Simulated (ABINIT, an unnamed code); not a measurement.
# A GW chain in ABINIT: CuCl (Nantokite)

Wanted: ground state, empty states, screening and self-energy for CuCl (Nantokite).

Main program and level: ABINIT 10.8.3; PBE and many-body steps on it, plane waves.

The database entry behind the starting cell differs from later determinations by our own check (0.1 to 0.3 % short, probably kX units), so it need not match the best structure at ambient conditions.

In doubt: a PseudoDojo file used here is known to give poor structures and forces, which bears on pressures, cells, forces and phonons.

## (1) Starting point

The structure is cubic, space group F-43m (No. 216). The conventional cell has a = 5.406 Å, b = 5.406 Å, c = 5.406 Å, α = 90.00°, β = 90.00°, γ = 90.00°. Cu has 4 Cl at 2.34 Å nearest. Cl has 4 Cu at 2.34 Å nearest. Farther neighbours and most contacts between anions are not listed.

The cell and positions come from the Crystallography Open Database and are kept as given unless a step says otherwise.

## (2) Ground state

This step: ABINIT 10.8.3; DFT, PBE, plane waves, norm-conserving pseudopotentials.

The ground-state density comes first.

run.abi

```
acell 3*1.0 Angstrom
rprim 
  -0.000000000000 2.702850000000 2.702850000000
  2.702850000000 -0.000000000000 2.702850000000
  2.702850000000 2.702850000000 -0.000000000000
ntypat 2
znucl 29 17
natom 2
typat 1 2
xred 
  0.000000000000 0.000000000000 0.000000000000
  0.250000000000 0.250000000000 0.250000000000
pp_dirpath "pseudos"
pseudos "Cu.upf, Cl.upf"
ecut 42
ngkpt 6 6 6
nshiftk 1
shiftk 0 0 0
kptopt 1
chksymbreak 0
nband 18
occopt 1
tolvrs 1e-10
nstep 60
prtwf 0
optforces 0
optstress 0
indata_prefix "in"
outdata_prefix "out"
tmpdata_prefix "tmp"
```

Started as:

```console
$ OMP_NUM_THREADS=1 mpirun -n 8 abinit run.abi > log
```

Numbers of over 12 decimals in the logs are rounded to 6 here.

Log:

```text
.Version 10.8.3 of ABINIT. v10.8.2 released Aug 2026.

 Symmetries : space group F-4 3 m (#216); Bravais cF (face-center cubic)
================================================================================
 Values of the parameters that define the memory need of the present run
     intxc =       0    ionmov =       0      iscf =       7    lmnmax =       6
     lnmax =       6     mgfft =      45  mpssoang =       3    mqgrid =    3001
     natom =       2  nloc_mem =       1    nspden =       1   nspinor =       1
    nsppol =       1      nsym =      24    n1xccc =    2501    ntypat =       2
    occopt =       1   xclevel =       2
-    mband =          18        mffmem =           1         mkmem =           2
       mpw =        3486          nfft =       91125          nkpt =          16
================================================================================
  Rough estimation (10% accuracy) of disk space for files :
================================================================================

--------------------------------------------------------------------------------
------------- Echo of variables that govern the present computation ------------
--------------------------------------------------------------------------------
 -outvars: echo values of preprocessed input variables --------
            acell      1.8897261259E+00  1.8897261259E+00  1.8897261259E+00 Bohr

      chksymbreak           0
             ecut      4.20000000E+01 Hartree
-          fftalg         312

              ixc     -101130
              kpt      0.00000000E+00  0.00000000E+00  0.00000000E+00
                       1.66666667E-01  0.00000000E+00  0.00000000E+00
                       3.33333333E-01  0.00000000E+00  0.00000000E+00
                       5.00000000E-01  0.00000000E+00  0.00000000E+00
                       1.66666667E-01  1.66666667E-01  0.00000000E+00
                       3.33333333E-01  1.66666667E-01  0.00000000E+00
                       5.00000000E-01  1.66666667E-01  0.00000000E+00
                      -3.33333333E-01  1.66666667E-01  0.00000000E+00
                      -1.66666667E-01  1.66666667E-01  0.00000000E+00
   [... 5 further rows ...]
                      -3.33333333E-01  3.33333333E-01  1.66666667E-01
                      -3.33333333E-01  5.00000000E-01  1.66666667E-01
         kptrlatt        6    0    0      0    6    0      0    0    6
          kptrlen      4.33398157E+01
P           mkmem           2
            natom           2
            nband          18
            ngfft          45      45      45
             nkpt          16
            nstep          60
             nsym          24
           ntypat           2
              occ      2.000000  2.000000  2.000000  2.000000  2.000000  2.000000
                       2.000000  2.000000  2.000000  2.000000  2.000000  2.000000
                       2.000000  0.000000  0.000000  0.000000  0.000000  0.000000
        optforces           0
        optstress           0
            prtwf           0
            rprim     -0.0000000000E+00  2.7028500000E+00  2.7028500000E+00
[...]
spgroup         216

           tolvrs      1.00000000E-10

             xred      0.0000000000E+00  0.0000000000E+00  0.0000000000E+00
[...]
znucl       29.00000   17.00000

================================================================================

 chkinp: Checking input parameters for consistency.

================================================================================
== DATASET  1 ==================================================================
-   mpi_nproc: 8, omp_nthreads: 1 (-1 if OMP is not activated)

--- !DatasetInfo
iteration_state: {dtset: 1, }
dimensions: {natom: 2, nkpt: 16, mband: 18, nsppol: 1, nspinor: 1, nspden: 1, mpw: 3486, }
cutoff_energies: {ecut:  42.0, pawecutdg:  -1.0, }
electrons: {nelect:   2.60000000E+01, charge:   0.00000000E+00, occopt:   1.00000000E+00, tsmear:   1.00000000E-02, }

 Real(R)+Recip(G) space primitive vectors, cartesian coordinates (Bohr,Bohr^-1):
 R(1)=  0.0000000  5.1076463  5.1076463  G(1)= -0.0978924  0.0978924  0.0978924
 R(2)=  5.1076463  0.0000000  5.1076463  G(2)=  0.0978924 -0.0978924  0.0978924
 R(3)=  5.1076463  5.1076463  0.0000000  G(3)=  0.0978924  0.0978924 -0.0978924
 Unit cell volume ucvol=  2.6649707E+02 bohr^3
 Angles (23,13,12)=  6.00000000E+01  6.00000000E+01  6.00000000E+01 degrees

 getcut: wavevector=  0.0000  0.0000  0.0000  ngfft=  45  45  45
         ecut(hartree)=     42.000   => boxcut(ratio)=   2.08798

--- Pseudopotential description ------------------------------------------------
- Cu Generated using ONCVPSP code by D. R. Hamann
- 29.00000  19.00000  171031                  znucl, zion, pspdat
12 -101130 2 -1 1492                          pspcod,pspxc,lmax,lloc,mmax
     nproj     2     2     2
  pspatm : epsatm=   21.66068635
         --- l  ekb(1:nproj) -->
[...]
pspatm: atomic psp has been read  and splines computed

- Cl Generated using ONCVPSP code by D. R. Hamann
- 17.00000   7.00000  171031                  znucl, zion, pspdat
12 -101130 2 -1 1028                          pspcod,pspxc,lmax,lloc,mmax
     nproj     2     2     2
  pspatm : epsatm=    9.12776517
         --- l  ekb(1:nproj) -->
[...]
2   -2.938609   -0.805455
 pspatm: atomic psp has been read  and splines computed

   8.00499739E+02                                ecore*ucvol(ha*bohr**3)
--------------------------------------------------------------------------------

_setup2: Arith. and geom. avg. npw (full set) are    3466.282    3466.259

================================================================================

--- !BeginCycle
iteration_state: {dtset: 1, }
solver: {iscf: 7, nstep: 60, nline: 4, wfoptalg: 0, }
tolerances: {tolvrs: 1.00E-10, }

     iter   Etot(hartree)      deltaE(h)  residm     vres2
 ETOT  1  -203.87286827091    -2.039E+02 3.086E-01 6.915E+03
 ETOT  2  -203.92873671875    -5.587E-02 2.587E-01 1.535E+04
 ETOT  3  -205.72974620030    -1.801E+00 1.786E-02 2.329E+03
 ETOT  4  -205.91108194530    -1.813E-01 2.005E-03 9.300E+02
 ETOT  5  -206.00622512568    -9.514E-02 1.565E-02 2.128E+02
 ETOT  6  -206.02973589061    -2.351E-02 9.535E-04 4.989E+01
 ETOT  7  -206.03329322348    -3.557E-03 3.154E-04 2.355E+01
 ETOT  8  -206.03686659539    -3.573E-03 7.268E-05 9.870E-02
 ETOT  9  -206.03672928123     1.373E-04 1.067E-05 9.924E-01
 ETOT 10  -206.03688190007    -1.526E-04 3.153E-06 8.213E-05
 ETOT 11  -206.03688200378    -1.037E-07 1.273E-06 5.101E-05
 ETOT 12  -206.03688201360    -9.815E-09 1.122E-07 2.320E-05
 ETOT 13  -206.03688201662    -3.018E-09 8.778E-08 4.376E-06
 ETOT 14  -206.03688201738    -7.626E-10 6.790E-09 2.339E-08
 ETOT 15  -206.03688201740    -1.938E-11 7.589E-09 7.406E-10
 ETOT 16  -206.03688201738     1.333E-11 6.613E-10 1.165E-11

 At SCF step   16       vres2   =  1.17E-11 < tolvrs=  1.00E-10 =>converged.

--- !ResultsGS
iteration_state: {dtset: 1, }
comment   : Summary of ground state results
lattice_vectors:
- [ -0.0000000,   5.1076463,   5.1076463, ]
- [  5.1076463,  -0.0000000,   5.1076463, ]
- [  5.1076463,   5.1076463,  -0.0000000, ]
lattice_lengths: [   7.22330,    7.22330,    7.22330, ]
lattice_angles: [ 60.000,  60.000,  60.000, ] # degrees, (23, 13, 12)
lattice_volume:   2.6649707E+02
convergence: {deltae:  1.333E-11, res2:  1.165E-11, residm:  6.613E-10, diffor:  0.000E+00, }
etotal    :  -2.06036882E+02
entropy   :   0.00000000E+00
fermie    :   1.64529028E-01
cartesian_stress_tensor: null
pressure_GPa: null
xred      :
- [  0.0000E+00,   0.0000E+00,   0.0000E+00, Cu]
- [  2.5000E-01,   2.5000E-01,   2.5000E-01, Cl]
cartesian_forces: null
force_length_stats: {min: null, max: null, mean: null, }

 Integrated electronic density in atomic spheres:
 ------------------------------------------------
 Atom  Sphere_radius  Integrated_density
    1        2.00000         17.37334584
    2        2.00000          5.07202208
================================================================================

 ----iterations are completed or convergence reached----

 Mean square residual over all n,k,spin=   56.238E-13; max=  66.131E-11
 reduced coordinates (array xred) for    2 atoms
       0.000000000000      0.000000000000      0.000000000000
       0.250000000000      0.250000000000      0.250000000000
 rms dE/dt=  0.0000E+00; max dE/dt=  0.0000E+00; dE/dt below (all hartree)
    1       0.000000000000      0.000000000000      0.000000000000
    2       0.000000000000      0.000000000000      0.000000000000

 cartesian coordinates (angstrom) at end:
    1      0.000000     0.000000     0.000000
    2      1.351425     1.351425     1.351425
 length scales=  1.889726125908  1.889726125908  1.889726125908 bohr
              =  1.000000000000  1.000000000000  1.000000000000 angstroms
 prteigrs : about to open file out_EIG
 Fermi (or HOMO) energy (hartree) =   0.16453   Average Vxc (hartree)=  -0.35642
 Eigenvalues (hartree) for nkpt=  16  k points:
 kpt#   1, nband= 18, wtk=  0.00463, kpt=  0.0000  0.0000  0.0000 (reduced coord)
  -3.91791   -2.35378   -2.35378   -2.35378   -0.46254   -0.01775   -0.01775   -0.01775
   0.10957    0.10957    0.16453    0.16453    0.16453    0.18413    0.40858    0.40858
   0.40858    0.58409
 prteigrs : prtvol=0 or 1, do not print more k-points.

--- !EnergyTerms
iteration_state     : {dtset: 1, }
comment             : Components of total free energy in Hartree
kinetic             :  9.32839703390818E+01
hartree             :  8.50145022473208E+01
xc                  : -2.78760114763328E+01
Ewald energy        : -1.02449754353973E+02
psp_core            :  3.00378444681728E+00
local_psp           : -2.25469411414558E+02
non_local_psp       : -3.15439618057403E+01
total_energy        : -2.06036882017384E+02
total_energy_eV     : -5.60654917749266E+03
band_energy         : -2.18463691064656E+01

== END DATASET(S) ==============================================================
================================================================================

 -outvars: echo values of variables after computation  --------
           etotal     -2.0603688202E+02
            nband          18
             nkpt          16
          spgroup         216
 [... the other variables as echoed above ...]

 Calculation completed.
```

Run time: 11 s. Hardware: 8 MPI ranks of Arm Neoverse V1, shared host; peak memory 0.6 GiB; 87 s of CPU time.

This step gave:

```
total energy               : -5606.5492 eV
gap                        : 0.5333 eV
k of the valence top       : 0, 0, 0
k of the conduction bottom : 0, 0, 0
least direct gap           : 0.5333 eV
```

The gap is direct, at Γ.

(Continued in part 2 of 3.)

[Paths, hosts, dates, memory and timing lines, banners, echoed tables and standing remarks are left out of the program output.]

[Logs are printed without paths, hosts, clocks, repeated set-up lines and the standing remarks that a program may print on its own settings, such as how far it seeks lower states.]

[Runs of the session that timed out or met a known fault of the program may be left out.]

[Hosts, paths, dates, database ids (printed as entryN), source tags and the programs' standing remarks are cut or masked in the printed files.]

[G0W0 gaps are taken among the corrected bands and points alone; a level outside them can change the order at an edge.]

[Where the unnamed code stands beside ABINIT at settings called matched, ABINIT's density can come from a denser mesh and the files from another edition; pairs whose starting gaps differed by over 0.03 eV were left out, so agreement reads better than it is.]
